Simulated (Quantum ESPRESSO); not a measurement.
## HfS2 (P-3m1): modes at Γ and the response to a field

Which modes does HfS2 (P-3m1) have at the zone centre?

Main program and level: Quantum ESPRESSO 7.5; DFT LDA, scalar-relativistic, plane waves, PseudoDojo norm-conserving pseudopotentials.

**What experiment says.**

“Stress-Tuned Optical Transitions in Layered 1T-MX2 (M=Hf, Zr, Sn; X=S, Se) Crystals” (2022, pmc:9565717) quotes from earlier work for HfS2, 1T layered (bulk crystal): lattice constant a (a, quoted experimental value) 3.63 Å [Literature value; measurement temperature not stated.]; lattice constant c (c, quoted experimental value) 5.86 Å [Literature value; measurement temperature not stated.].

For HfS2, 1T (CVT-grown single crystal with iodine transport agent, 300 K), “The effect of temperature and excitation energy on Raman scattering in bulk HfS2” (2022, arxiv:2212.05924) gives, by Raman scattering, 1.96 eV excitation: Raman mode (Eg (in-plane) at Gamma) 260.8 cm⁻¹; Raman mode (A1g (out-of-plane) at Gamma) 337.4 cm⁻¹.

## Step 1: The starting structure

It takes space group P-3m1 (No. 164, trigonal). The conventional cell has a = 3.640 Å, b = 3.640 Å, c = 6.056 Å, α = 90.00°, β = 90.00°, γ = 120.00°. Hf has 6 S at 2.54 Å nearest. Nearest to S lie 3 Hf at 2.54 Å. Farther neighbours and most contacts between anions are not listed.

## Step 2: A first look

A cheap run with smearing and empty bands tells whether the crystal has a gap, which decides between fixed occupations and smearing later on.

probe.in

```
 &control
    calculation='scf',
    prefix='x',
    outdir='./tmp',
    pseudo_dir='./pseudo',
    tprnfor=.true.,
    tstress=.true.,
    verbosity='high',
 /
 &system
    ibrav=4,
    celldm(1)=6.87796849,
    celldm(3)=1.66376956,
    nat=3,
    ntyp=2,
    ecutwfc=58.0,
    occupations='smearing',
    smearing='gaussian',
    degauss=0.01,
 /
 &electrons
    conv_thr=1.0d-07,
    mixing_beta=0.7,
    electron_maxstep=100,
 /
ATOMIC_SPECIES
 Hf    178.4900  Hf.upf
 S      32.0600  S.upf
ATOMIC_POSITIONS crystal
 Hf     0.000000000   0.000000000   0.000000000
 S      0.666666670   0.333333330   0.763952050
 S      0.333333330   0.666666670   0.236047950
K_POINTS automatic
 6 6 4 0 0 0
```

Run with:

```console
> OMP_NUM_THREADS=1 mpirun -n 4 pw.x -nk 4 -in probe.in > probe.out
```

What it wrote:

```text
[banners, grids, parts of the stress and lines that vanish by symmetry left out]
Program PWSCF v.7.5
     bravais-lattice index     =            4
     lattice parameter (alat)  =       6.8780  a.u.
[...]
kinetic-energy cutoff     =      58.0000  Ry
     charge density cutoff     =     232.0000  Ry
     scf convergence threshold =      1.0E-07
[...]
Exchange-correlation= SLA  PW   NOGX NOGC
                           (   1   4   0   0   0   0   0)
[...]
12 Sym. Ops., with inversion, found
[...]
(     0          1          0      )
                  (     0          0          1      )
[...]
(  0.0000000  1.0000000  0.0000000 )
                  (  0.0000000  0.0000000  1.0000000 )
[...]
(    -1         -1          0      )
                  (     0          0         -1      )
[...]
(    -1          0          0      )
                  (     0          0          1      )
[...]
( -0.8660254 -0.5000000  0.0000000 )
                  (  0.0000000  0.0000000  1.0000000 )
[...]
number of k points=    24  Gaussian smearing, width (Ry)=  0.0100
[...]
End of self-consistent calculation
[...]
the Fermi energy is     6.9930 ev
!    total energy              =    -157.47631877 Ry
[...]
convergence has been achieved in   8 iterations
[...]
atom    1 type  1   force =     0.00000000    0.00000000    0.00000000
     atom    2 type  2   force =    -0.00000000   -0.00000000    0.01198707
     atom    3 type  2   force =     0.00000000    0.00000000   -0.01198707
[...]
Total force =     0.016952     Total SCF correction =     0.000301
[...]
total   stress  (Ry/bohr**3)                   (kbar)     P=      -45.36
[...]
XML data file, charge density, pseudopotentials, collected wavefunctions

   JOB DONE.
```

It took 6.5 s on 4 MPI ranks of Arm Neoverse V1, shared host; 26 s of CPU time.

This step gave:

- volume per atom: 23.16 Å³
- pressure: -4.536 GPa
- gap on the k-mesh: 1.072 eV

A gap of 1.1 eV opens on this mesh, so the crystal is taken as an insulator; the start stands at -4.5 GPa.

## Step 3: Relaxation

The relaxation runs at a cutoff a fifth above that of the response, since stress converges more slowly with the basis than frequencies do. Forces and stress are brought to rest with tight thresholds.

relax.in

```
 &control
    calculation='vc-relax',
    prefix='x',
    outdir='./tmp',
    pseudo_dir='./pseudo',
    tprnfor=.true.,
    tstress=.true.,
    forc_conv_thr=2.0d-05,
    etot_conv_thr=1.0d-07,
    nstep=40,
 /
 &system
    ibrav=4,
    celldm(1)=6.87796849,
    celldm(3)=1.66376956,
    nat=3,
    ntyp=2,
    ecutwfc=70,
    occupations='fixed',
    nbnd=14,
 /
 &electrons
    conv_thr=1.0d-11,
    mixing_beta=0.7,
    electron_maxstep=100,
 /
 &ions
 /
 &cell
    press_conv_thr=0.2,
 /
ATOMIC_SPECIES
 Hf    178.4900  Hf.upf
 S      32.0600  S.upf
ATOMIC_POSITIONS crystal
 Hf     0.000000000   0.000000000   0.000000000
 S      0.666666670   0.333333330   0.763952050
 S      0.333333330   0.666666670   0.236047950
K_POINTS automatic
 9 9 4 0 0 0
```

Run with:

```console
> OMP_NUM_THREADS=1 mpirun -n 4 pw.x -nk 4 -in relax.in > relax.out
```

What it wrote:

```text
[banners, grids, parts of the stress and lines that vanish by symmetry left out]
[banner, memory and clock lines left out]
Program PWSCF v.7.5

[...]
kinetic-energy cutoff     =      70.0000  Ry
     charge density cutoff     =     280.0000  Ry
     scf convergence threshold =      1.0E-11
[...]
energy convergence thresh.=      1.0E-07
     force convergence thresh. =      2.0E-05
     press convergence thresh. =      2.0E-01
     Exchange-correlation= SLA  PW   NOGX NOGC
                           (   1   4   0   0   0   0   0)
[...]
12 Sym. Ops., with inversion, found
[...]
number of k points=    43
[...]
End of self-consistent calculation
[...]
highest occupied, lowest unoccupied level (ev):     6.4794    7.5530
!    total energy              =    -157.47717763 Ry
[...]
convergence has been achieved in  14 iterations
[...]
atom    1 type  1   force =     0.00000000    0.00000000    0.00000000
     atom    2 type  2   force =     0.00000000    0.00000000    0.01172988
     atom    3 type  2   force =     0.00000000    0.00000000   -0.01172988
     Total force =     0.016589     Total SCF correction =     0.000004
[...]
total   stress  (Ry/bohr**3)                   (kbar)     P=      -46.06
[...]
number of bfgs steps    =   0
[...]
CELL_PARAMETERS (alat=  6.87796849)
[...]
ATOMIC_POSITIONS (crystal)
Hf               0.0000000000        0.0000000000        0.0000000000
S                0.6666666700        0.3333333300        0.7649770883
S                0.3333333300        0.6666666700        0.2350229117
[...]
New effective cutoffs (rho, wfc):  284.66   71.25
[...]
End of self-consistent calculation
[...]
highest occupied, lowest unoccupied level (ev):     6.7592    7.8209
!    total energy              =    -157.47991404 Ry
[...]
convergence has been achieved in  13 iterations
[...]
atom    1 type  1   force =     0.00000000    0.00000000    0.00000000
     atom    2 type  2   force =     0.00000000    0.00000000   -0.00171103
     atom    3 type  2   force =     0.00000000    0.00000000    0.00171103
     Total force =     0.002420     Total SCF correction =     0.000000
[...]
total   stress  (Ry/bohr**3)                   (kbar)     P=      -20.83
[...]
number of bfgs steps    =   1
[...]
CELL_PARAMETERS (alat=  6.87796849)
[...]
ATOMIC_POSITIONS (crystal)
Hf               0.0000000000        0.0000000000        0.0000000000
[...]
New effective cutoffs (rho, wfc):  289.33   72.42
[...]
End of self-consistent calculation
[...]
highest occupied, lowest unoccupied level (ev):     7.0249    8.0334
!    total energy              =    -157.48072841 Ry
[...]
convergence has been achieved in  12 iterations
[...]
atom    1 type  1   force =     0.00000000    0.00000000    0.00000000
     atom    2 type  2   force =     0.00000000    0.00000000   -0.01054242
     atom    3 type  2   force =    -0.00000000    0.00000000    0.01054242
     Total force =     0.014909     Total SCF correction =     0.000002
[...]
total   stress  (Ry/bohr**3)                   (kbar)     P=       -0.97
[...]
number of bfgs steps    =   2
[...]
CELL_PARAMETERS (alat=  6.87796849)
[...]
ATOMIC_POSITIONS (crystal)
[...]
number of bfgs steps    =  10
[...]
highest occupied, lowest unoccupied level (ev):     8.3898    8.9929
!    total energy              =    -157.48291838 Ry
[...]
convergence has been achieved in  10 iterations
[...]
Total force =     0.004419     Total SCF correction =     0.000000
[...]
total   stress  (Ry/bohr**3)                   (kbar)     P=       -0.93
[...]
number of bfgs steps    =  11
[...]
highest occupied, lowest unoccupied level (ev):     8.3171    8.9516
!    total energy              =    -157.48297119 Ry
[...]
convergence has been achieved in   8 iterations
[...]
Total force =     0.002058     Total SCF correction =     0.000005
[...]
total   stress  (Ry/bohr**3)                   (kbar)     P=       -1.08
[...]
number of bfgs steps    =  12
[...]
New effective cutoffs (rho, wfc):  317.12   79.50
[...]
highest occupied, lowest unoccupied level (ev):     8.2761    8.9302
!    total energy              =    -157.48298082 Ry
[...]
convergence has been achieved in  10 iterations
[...]
atom    2 type  2   force =    -0.00000000   -0.00000000    0.00012021
     atom    3 type  2   force =    -0.00000000   -0.00000000   -0.00012021
     Total force =     0.000170     Total SCF correction =     0.000002
[...]
total   stress  (Ry/bohr**3)                   (kbar)     P=       -0.24
[...]
number of bfgs steps    =  13
[...]
CELL_PARAMETERS (alat=  6.87796849)
[...]
ATOMIC_POSITIONS (crystal)
[...]
New effective cutoffs (rho, wfc):  317.10   79.49
[...]
End of self-consistent calculation
[...]
highest occupied, lowest unoccupied level (ev):     8.2764    8.9310
!    total energy              =    -157.48298090 Ry
[...]
convergence has been achieved in   8 iterations
[...]
atom    1 type  1   force =     0.00000000   -0.00000000    0.00000000
     atom    2 type  2   force =    -0.00000000   -0.00000000    0.00001039
     atom    3 type  2   force =     0.00000000    0.00000000   -0.00001039
     Total force =     0.000015     Total SCF correction =     0.000001
[...]
total   stress  (Ry/bohr**3)                   (kbar)     P=       -0.04
[...]
bfgs converged in  15 scf cycles and  14 bfgs steps
[...]
End of BFGS Geometry Optimization
     Final enthalpy           =    -157.4829809029 Ry
     File ./tmp/x.bfgs deleted, as requested
[...]
CELL_PARAMETERS (alat=  6.87796849)
[...]
ATOMIC_POSITIONS (crystal)
[...]
S                0.6666666700        0.3333333300        0.7459947824
S                0.3333333300        0.6666666700        0.2540052176
[...]
Final scf calculation at the relaxed structure.
[...]
kinetic-energy cutoff     =      70.0000  Ry
     charge density cutoff     =     280.0000  Ry
     scf convergence threshold =      6.0E-13
[...]
press convergence thresh. =      2.0E-01
     Exchange-correlation= SLA  PW   NOGX NOGC
                           (   1   4   0   0   0   0   0)
[...]
12 Sym. Ops., with inversion, found
[...]
number of k points=    43
[...]
c_bands:  1 eigenvalues not converged
     c_bands:  1 eigenvalues not converged
[...]
End of self-consistent calculation
[...]
highest occupied, lowest unoccupied level (ev):     8.2764    8.9310
!    total energy              =    -157.48296966 Ry
[...]
convergence has been achieved in  19 iterations
[...]
atom    1 type  1   force =    -0.00000000    0.00000000   -0.00000000
     atom    2 type  2   force =    -0.00000000   -0.00000000    0.00001000
     atom    3 type  2   force =     0.00000000    0.00000000   -0.00001000
     Total force =     0.000014     Total SCF correction =     0.000002
[...]
total   stress  (Ry/bohr**3)                   (kbar)     P=       -0.06
[...]
XML data file, charge density, pseudopotentials, collected wavefunctions
```

Run time: 3.8 min. Hardware: 4 MPI ranks; 15 min of CPU time.

Step by step:

| step | energy less that of the first step (eV) | largest force (eV/Å) | pressure (GPa) | volume (Å³) |
| --- | --- | --- | --- | --- |
| 1 | 0.0000 | 0.3016 | -4.61 | 69.47 |
| 2 | -0.0372 | 0.0440 | -2.08 | 67.85 |
| 3 | -0.0483 | 0.2711 | -0.10 | 66.51 |
| 4 | -0.0518 | 0.2585 | 0.13 | 66.14 |
| 5 | -0.0557 | 0.2025 | 0.13 | 65.80 |
| 6 | -0.0594 | 0.1117 | 0.01 | 65.35 |
| 7 | -0.0617 | 0.0175 | -0.15 | 64.83 |
| 8 | -0.0636 | 0.0280 | -0.24 | 64.42 |
| 9 | -0.0669 | 0.0671 | -0.30 | 63.83 |
| 10 | -0.0713 | 0.0959 | -0.30 | 63.05 |
| 11 | -0.0761 | 0.1089 | -0.19 | 62.01 |
| 12 | -0.0781 | 0.0803 | -0.09 | 61.54 |
| 13 | -0.0788 | 0.0374 | -0.11 | 61.80 |
| 14 | -0.0790 | 0.0031 | -0.02 | 61.93 |
| 15 | -0.0790 | 0.0003 | 0.00 | 61.92 |
| 16 | -0.0788 | 0.0003 | -0.01 | 61.92 |

| conventional cell, symmetrised | before | after | change |
| --- | --- | --- | --- |
| a (Å) | 3.640 | 3.549 | -2.5 % |
| b (Å) | 3.640 | 3.549 | -2.5 % |
| c (Å) | 6.056 | 5.675 | -6.3 % |
| volume (Å³/atom) | 23.16 | 20.64 | -10.9 % |

The atoms that moved most (Å, as changes of fractional coordinates times the final cell):

| atom | dx | dy | dz | length |
| --- | --- | --- | --- | --- |
| S2 | 0.000 | 0.000 | -0.102 | 0.102 |
| S3 | 0.000 | 0.000 | 0.102 | 0.102 |

Final coordinates:

```cif
data_structure
_symmetry_space_group_name_H-M 'P 1'
_symmetry_Int_Tables_number 1
_cell_length_a 3.5495
_cell_length_b 3.5495
_cell_length_c 5.6753
_cell_angle_alpha 90.000
_cell_angle_beta 90.000
_cell_angle_gamma 120.000
_cell_volume 61.92
loop_
_atom_site_label
_atom_site_type_symbol
_atom_site_fract_x
_atom_site_fract_y
_atom_site_fract_z
_atom_site_occupancy
Hf1 Hf 0.00000 0.00000 0.00000 1
S2 S 0.66667 0.33333 0.74599 1
S3 S 0.33333 0.66667 0.25401 1
```

The last row of the table of steps is pw.x's closing run on a basis chosen anew for the final cell, so its energy can jump.

Read from the output:

- volume per atom: 20.64 Å³
- pressure: -0.005667 GPa
- gap on the k-mesh: 0.6546 eV

The volume changes by -10.9 % from the cell with which this run began.

## Step 4: Self-consistent run for the response

Perturbation theory inherits every error of the wavefunctions, so the threshold is set near the limit of the arithmetic. With a gap, occupations are fixed, which also allows the response to an electric field.

scf.in

```
 &control
    calculation='scf',
    prefix='x',
    outdir='./tmp',
    pseudo_dir='./pseudo',
    tprnfor=.true.,
    tstress=.true.,
 /
 &system
    ibrav=4,
    celldm(1)=6.70757894,
    celldm(3)=1.59890003,
    nat=3,
    ntyp=2,
    ecutwfc=58.0,
    occupations='fixed',
    nbnd=14,
 /
 &electrons
    conv_thr=1.0d-12,
    mixing_beta=0.7,
    electron_maxstep=100,
 /
ATOMIC_SPECIES
 Hf    178.4900  Hf.upf
 S      32.0600  S.upf
ATOMIC_POSITIONS crystal
 Hf     0.000000000   0.000000000   0.000000000
 S      0.666666667   0.333333333   0.745994782
 S      0.333333333   0.666666667   0.254005218
K_POINTS automatic
 9 9 4 0 0 0
```

Run with:

```console
> OMP_NUM_THREADS=1 mpirun -n 4 pw.x -nk 4 -in scf.in > scf.out
```

What it wrote:

```text
[banners, grids, parts of the stress and lines that vanish by symmetry left out]
[banner, memory and clock lines left out]
Program PWSCF v.7.5

[...]
kinetic-energy cutoff     =      58.0000  Ry
     charge density cutoff     =     232.0000  Ry
     scf convergence threshold =      1.0E-12
[...]
Exchange-correlation= SLA  PW   NOGX NOGC
                           (   1   4   0   0   0   0   0)
[...]
12 Sym. Ops., with inversion, found
[...]
number of k points=    43
[...]
End of self-consistent calculation
[...]
highest occupied, lowest unoccupied level (ev):     8.2765    8.9310
!    total energy              =    -157.48292663 Ry
[...]
convergence has been achieved in  15 iterations
[...]
atom    1 type  1   force =     0.00000000   -0.00000000    0.00000000
     atom    2 type  2   force =    -0.00000000   -0.00000000    0.00000621
     atom    3 type  2   force =     0.00000000   -0.00000000   -0.00000621
     Total force =     0.000009     Total SCF correction =     0.000001
[...]
total   stress  (Ry/bohr**3)                   (kbar)     P=       -0.08
[...]
XML data file, charge density, pseudopotentials, collected wavefunctions
```

Run time: 16 s. Hardware: 4 MPI ranks; 64 s of CPU time.

Read from the output:

- pressure: -0.007667 GPa
- gap on the k-mesh: 0.6545 eV

The cell stands at -0.0077 GPa, close enough for phonons.

[end of part 1 of 3]

[Host names and launcher messages were left out of these logs when they were recorded.]

[Logs are printed without paths, hosts, clocks, repeated set-up lines and the standing remarks that a program may print on its own settings, such as how far it seeks lower states.]

[Hosts, paths, dates, database ids (printed as entryN), source tags and the programs' standing remarks are cut or masked in the printed files.]
